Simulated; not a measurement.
# V_Rh (0) in a 56-atom cell of MgRh2O4 (Fd-3m)

Wanted: the geometry of V_Rh at charge 0 in MgRh2O4 (Fd-3m), and the states that it brings. We take a cell of 56 host atoms with 1 Rh taken out.

Program: an electronic-structure code. Level of theory: plane-wave PAW DFT, PBEsol; relaxation and single points of a defect supercell. Results are calculated unless marked as measured.

### Step 1. Set-up

The cell holds 55 atoms: 8 Mg, 15 Rh and 32 O. Cell: a = 8.527 Å, b = 8.527 Å, c = 8.527 Å, α = 90.0°, β = 90.0°, γ = 90.0°. It derives from MgRh2O4 (space group Fd-3m). Nearest the centre at fractional (0.375, 0.125, 0.375): O41 at 2.04 Å, O44 at 2.04 Å, O54 at 2.04 Å, O36 at 2.04 Å, O28 at 2.04 Å, O32 at 2.04 Å, Rh10 at 3.01 Å, Rh16 at 3.01 Å.

The host's dielectric constants go in as inputs: 7.23 for the electrons alone, 10.77 with the ions, computed on the host (DFPT, PBEsol).

The cell's shortest repeat is 8.5 Å.

The run is spin-polarised, with the moment locked to 3 μB.

### Step 2. Geometry, PBEsol

Random displacements of about 0.05 Å break the site symmetry at the start, so that the relaxation can reach a distorted minimum if there is one. Forces are taken at the zone centre alone. The moment is locked at 3 μB to get this spin state; other moments, where tried, are runs of their own.

Input file q0_M3.relax/input.yaml:

```yaml
crystal:
  lattice:
    - [8.52662362, 0.0, 0.0]
    - [0.0, 8.52662362, 0.0]
    - [0.0, 0.0, 8.52662362]
  atoms:
    - { symbol: Mg, position: [0.25, 0.25, 0.75] }
    - { symbol: Mg, position: [0.25, 0.75, 0.25] }
    - { symbol: Mg, position: [0.75, 0.25, 0.25] }
    - { symbol: Mg, position: [0.75, 0.75, 0.75] }
    - { symbol: Mg, position: [0.0, 0.0, 0.5] }
    - { symbol: Mg, position: [0.0, 0.5, 0.0] }
    - { symbol: Mg, position: [0.5, 0.0, 0.0] }
    - { symbol: Mg, position: [0.5, 0.5, 0.5] }
    - { symbol: Rh, position: [0.375, 0.375, 0.125] }
    - { symbol: Rh, position: [0.375, 0.875, 0.625] }
    - { symbol: Rh, position: [0.875, 0.375, 0.625] }
    - { symbol: Rh, position: [0.875, 0.875, 0.125] }
    - { symbol: Rh, position: [0.375, 0.625, 0.875] }
    - { symbol: Rh, position: [0.875, 0.125, 0.875] }
    - { symbol: Rh, position: [0.875, 0.625, 0.375] }
    - { symbol: Rh, position: [0.125, 0.375, 0.375] }
    - { symbol: Rh, position: [0.125, 0.875, 0.875] }
    - { symbol: Rh, position: [0.625, 0.375, 0.875] }
    - { symbol: Rh, position: [0.625, 0.875, 0.375] }
    - { symbol: Rh, position: [0.125, 0.125, 0.125] }
    - { symbol: Rh, position: [0.125, 0.625, 0.625] }
    - { symbol: Rh, position: [0.625, 0.125, 0.625] }
    - { symbol: Rh, position: [0.625, 0.625, 0.125] }
    - { symbol: O, position: [0.11403531, 0.38596469, 0.61403531] }
    - { symbol: O, position: [0.11403531, 0.88596469, 0.11403531] }
    - { symbol: O, position: [0.61403531, 0.38596469, 0.11403531] }
    - { symbol: O, position: [0.61403531, 0.88596469, 0.61403531] }
    - { symbol: O, position: [0.13596469, 0.13596469, 0.36403531] }
    - { symbol: O, position: [0.13596469, 0.63596469, 0.86403531] }
    - { symbol: O, position: [0.63596469, 0.13596469, 0.86403531] }
    - { symbol: O, position: [0.63596469, 0.63596469, 0.36403531] }
    - { symbol: O, position: [0.36403531, 0.36403531, 0.36403531] }
    - { symbol: O, position: [0.36403531, 0.86403531, 0.86403531] }
    - { symbol: O, position: [0.86403531, 0.36403531, 0.86403531] }
    - { symbol: O, position: [0.86403531, 0.86403531, 0.36403531] }
    - { symbol: O, position: [0.36403531, 0.13596469, 0.13596469] }
    - { symbol: O, position: [0.36403531, 0.63596469, 0.63596469] }
    - { symbol: O, position: [0.86403531, 0.13596469, 0.63596469] }
    - { symbol: O, position: [0.86403531, 0.63596469, 0.13596469] }
    - { symbol: O, position: [0.38596469, 0.38596469, 0.88596469] }
    - { symbol: O, position: [0.38596469, 0.88596469, 0.38596469] }
    - { symbol: O, position: [0.88596469, 0.38596469, 0.38596469] }
    - { symbol: O, position: [0.88596469, 0.88596469, 0.88596469] }
    - { symbol: O, position: [0.38596469, 0.11403531, 0.61403531] }
    - { symbol: O, position: [0.38596469, 0.61403531, 0.11403531] }
    - { symbol: O, position: [0.88596469, 0.11403531, 0.11403531] }
    - { symbol: O, position: [0.88596469, 0.61403531, 0.61403531] }
    - { symbol: O, position: [0.13596469, 0.36403531, 0.13596469] }
    - { symbol: O, position: [0.13596469, 0.86403531, 0.63596469] }
    - { symbol: O, position: [0.63596469, 0.36403531, 0.63596469] }
    - { symbol: O, position: [0.63596469, 0.86403531, 0.13596469] }
    - { symbol: O, position: [0.11403531, 0.11403531, 0.88596469] }
    - { symbol: O, position: [0.11403531, 0.61403531, 0.38596469] }
    - { symbol: O, position: [0.61403531, 0.11403531, 0.38596469] }
    - { symbol: O, position: [0.61403531, 0.61403531, 0.88596469] }
  host:
    repeats: [1, 1, 1]
    atoms:
      - { symbol: Mg, position: [0.25, 0.25, 0.75] }
      - { symbol: Mg, position: [0.25, 0.75, 0.25] }
      # ... 54 more atoms of the perfect host
basis:
  ecutwfc: 420
  xc_grid: 2
hamiltonian:
  xc: pbesol
kpoints:
  mp_grid: { grid: [1, 1, 1] }
magnetization:
  spin_polarized: true
  initial_magnetization: 3
  spin_locking: { lock_magnetization: hard }
scf:
  occupations: { method: fixed }
  max_iter: 60
output:
  forces: true
  charged_corrections:
    epsilon: 7.23
    static_epsilon: 10.77
    defect_position: [0.375, 0.125, 0.375]
relax:
  f_tol: 0.02
  max_steps: 80
  random_displacement: { amplitude: 0.05, seed: 7330 }
checkpoint:
  write: "../q0_M3.relax.run"
  compress: false
  write_wavefunctions: true
  write_every: 100000
```

Launch:

```sh
$ dft run input.yaml --threads 4 --pin off --max-ram 6594MiB --backend cpu --events-out ev --progress --plain --runs-dir out
```

Numbers of over 12 decimals in the logs are rounded to 6 here.

The program printed:

```text
[... repeated set-up lines and file paths are left out, and long positions are rounded to six places ...]
Engine: dft, aarch64-unknown-linux-gnu
Pseudopotentials: kind: paw
Pseudopotential: Mg, paw, valence charge 10, recommended cutoff 420 eV (normal), Mg.paw
Pseudopotential: Rh, paw, valence charge 17, recommended cutoff 420 eV (normal), Rh.paw
Pseudopotential: O, paw, valence charge 6, recommended cutoff 420 eV (normal), O.paw
Functional definition: PBEsol
  exchange = pbesol_x
  correlation = pbesol_c
Crystal: 55 atoms, lattice volume = 619.914 Å³
Basis set: ecut = 420 eV, 12149 PW (Γ), exchange–correlation on 120×120×120 points (8 copies of the dense FFT grid, shifted against one another)
Bands: 320, of which v1, the nominal top of the filled ones, is band 264 counted from 1 (263 counted from 0)
Symmetry: 1 space group operations
k-points: 1
Non-local potential: Mg, projectors of the file, l = 0: 3, l = 1: 2, l = 2: 1
Non-local potential: Rh, projectors of the file, l = 0: 3, l = 1: 2, l = 2: 2, l = 3: 1
Non-local potential: O, projectors of the file, l = 0: 2, l = 1: 2, l = 2: 1
PAW form: soft (Blöchl's): semilocal exchange-correlation on the pseudo side does not see the compensation charge
PAW frozen core: Mg, regenerated for the run's functional, and the local potential with it (the file was generated under x = pbe(κ = 0.804, μ = 0.219515), c = pbe(β = 0.066725))
PAW frozen core: Rh, regenerated for the run's functional, and the local potential with it (the file was generated under x = pbe(κ = 0.804, μ = 0.219515), c = pbe(β = 0.066725))
PAW frozen core: O, regenerated for the run's functional, and the local potential with it (the file was generated under x = pbe(κ = 0.804, μ = 0.219515), c = pbe(β = 0.066725))
PAW one-centre angular grid: Mg, 110 points (default); XC on 64 Gauss nodes
PAW one-centre angular grid: Rh, 590 points (default); XC on 64 Gauss nodes
PAW one-centre angular grid: O, 110 points (default); XC on 64 Gauss nodes
Initial density: superposition of atomic densities (chi_scale 0.1, normalization cell, long waves kept (reshape's long-wave potential 0.31 eV rms))
Starting moments: Σ|m| = 3 μB on 55 of 55 sites
Initial wavefunctions: pseudopotential atomic-orbital guess
Functional: x = pbesol(κ = 0.804, μ = 0.123457), c = pbesol(β = 0.046)
SCF iter   1: F=—  HF=-128316.703660 eV  |F-HF|=—  |Δ(HF+E_count)|=         —  Δρ=6.85e-2 (↑6.67e-2 ↓6.85e-2)  dr2=3.57e1  dr2_m=7.37e-1  M=3.000 μB ∫|m|=3.148 μB  β_m=0.30  ethr=3.10e-3  ⟨swp⟩=5.0  Hψ=2154  notcnv=0  defer=104
preconditioner: auto → Resta (q_TF=auto, 2.655 Å⁻¹)  ε∞=7.7  [insulator: Δε(μ)=0.020 eV  Ē_g=10.684 eV  n_scr=178 (ndim 8)  ℏωp=27.6 eV  f_vac=0.002  ε∞_Penn≈7.7]
[...]
relax step   1: F+E_penalty+E_count = -128310.31305024 eV  Δ(F+E_penalty+E_count) = +0.000e0 eV  max|allowed force component| = 2.690e0 eV/Å  Δτ_max = 0.0000 Å  (20 SCF iters, dr2 threshold 1.00e-5 eV, accepted)
[...]
Starting moments: Σ|m| = 3 μB on 55 of 55 sites; this step starts from the density that it was given
[...]
Step failed. What follows is not a result of the run: it is the report of the last solve that finished, which converged after 20 SCF iterations.
Magnetization: 3.0000 μB (265.0000 up, 262.0000 down)
Absolute magnetization: 3.1799 μB (∫|ρ↑−ρ↓|, with the PAW one-centre terms)
Spin contamination: 0.0062 ħ² per cell (⟨S²⟩ above its minimum at these occupations)
Per-site moments (μB) at R_I (Å): [(-8.85557281080975e-6, 0.813106), (0.000189948, 0.809252), (9.892889404057563e-5, 0.809602), [... 52 left out ...]
Free energy (F): -128310.313050 eV
Harris-Foulkes:  -128310.313051 eV  (|F-HF|=3.16e-7)
Internal energy: -128310.313050 eV  (E = F + TS)
E sigma→0 (E₀):  -128310.313050 eV
Fermi energy:    11.565358 (↑ 11.648660, ↓ 11.458085) eV
--- Per-component energies (eV) ---
  E_band       = -5969.351865
  E_kinetic    = 14779.496906
  E_local      = -58844.774625  (includes V_loc(G=0)·N_el)
  E_nonlocal   = 7681.858877
  E_hartree    = 21632.666134
  E_xc         = -5845.981647
  E_vxc        = -7427.655841  (∫ρ·V_xc dr)
  E_paw        = -59980.540919  (= ΣΔE_a)
  E_vpaw       = -5423.695064  (= ΣTr[D̂ρ^β])
  E_aug_tail   = 0.094650  (compensation charges beyond the density's cutoff)
  E_ewald      = -47738.875534
  E_core_change = 5.743107  (= ΣΔE_core)
  E_smearing   = -0.000000  (= −TS)
  E_closure    = -0.000000  (closes the sum)
  Σ components = -128310.313050   (vs F -128310.313050, Δ=0.00e0)
--- Forces (eV/Å), atoms counted from 1 ---
  atom   1  Mg    -0.06620760    -0.38476648    -0.18331126
  atom   2  Mg     0.51388655     0.96924813     0.38777030
  [... 7 atoms left out ...]
  atom  10  Rh    -1.34838109     0.52443057    -1.62615264
  [... 5 atoms left out ...]
  atom  16  Rh     0.51137066    -2.46697817    -0.66685621
  [... 2 atoms left out ...]
  atom  19  Rh    -1.17938575     2.68976790     0.23129098
  atom  20  Rh     2.59315014    -0.99891975     1.79127160
  [... 7 atoms left out ...]
  atom  28  O     -1.57609457     0.74445062    -0.34261646
  [... 3 atoms left out ...]
  atom  32  O     -0.20215928     1.53278750    -1.38527915
  [... 3 atoms left out ...]
  atom  36  O     -0.90439640     0.83050551    -1.41968200
  [... 4 atoms left out ...]
  atom  41  O      0.46141733    -1.92335309     0.77239460
  [... 2 atoms left out ...]
  atom  44  O      1.02887534    -0.15230455     1.57905091
  [... 9 atoms left out ...]
  atom  54  O      1.74178008    -0.71664612     0.55863134
  [... 1 atom left out ...]
  max |Σ_I F_I| component: 1.66e-4 eV/Å
--- Band table (eV) ---
  k-point 0 ↑: bands = ["-67.5057", "-67.4707", "-67.4459", "-67.4434", [... 312 left out ...] "19.6096", "19.6852", "19.7215", "20.1476"]
  k-point 0 ↓: bands = ["-67.3112", "-67.3103", "-67.2878", "-67.2696", [... 312 left out ...] "19.6321", "19.7070", "19.7406", "20.1882"]
End of that report.
Error: did not converge after 60 iterations: dr2 = 7.26e-3 (threshold 1.00e-4), under the density mixer `msr1`, which `scf.mixing.algorithm: auto` chose by the deck's other keys (type `scf.mixing.algorithm: msr1` to keep it); [...]
```

Run time: 45 s. Hardware: 4 threads of Arm Neoverse V2, shared host; peak memory 1.3 GiB.

No converged result was reached; the numbers in the log don't describe the system.

The program's message: “Error: did not converge after 60 iterations: dr2 = 7.26e-3 (threshold 1.00e-4), under the density mixer `msr1`, which `scf.mixing.algorithm: auto` chose by the deck's other keys (type `scf.mixing.algo …”

(Part 1 of 3 ends here.)

[Logs are printed without paths, hosts, clocks, repeated set-up lines and the standing remarks that a program may print on its own settings, such as how far it seeks lower states.]

[Hosts, paths, dates, database ids (printed as entryN), source tags and the programs' standing remarks are cut or masked in the printed files.]

[A defect's name tells the site on which it was built; relaxed atoms can leave that site.]

[For some hosts the program warned that the k-mesh of the response run may be too coarse for force constants and the static dielectric constant; such warnings are not shown here.]
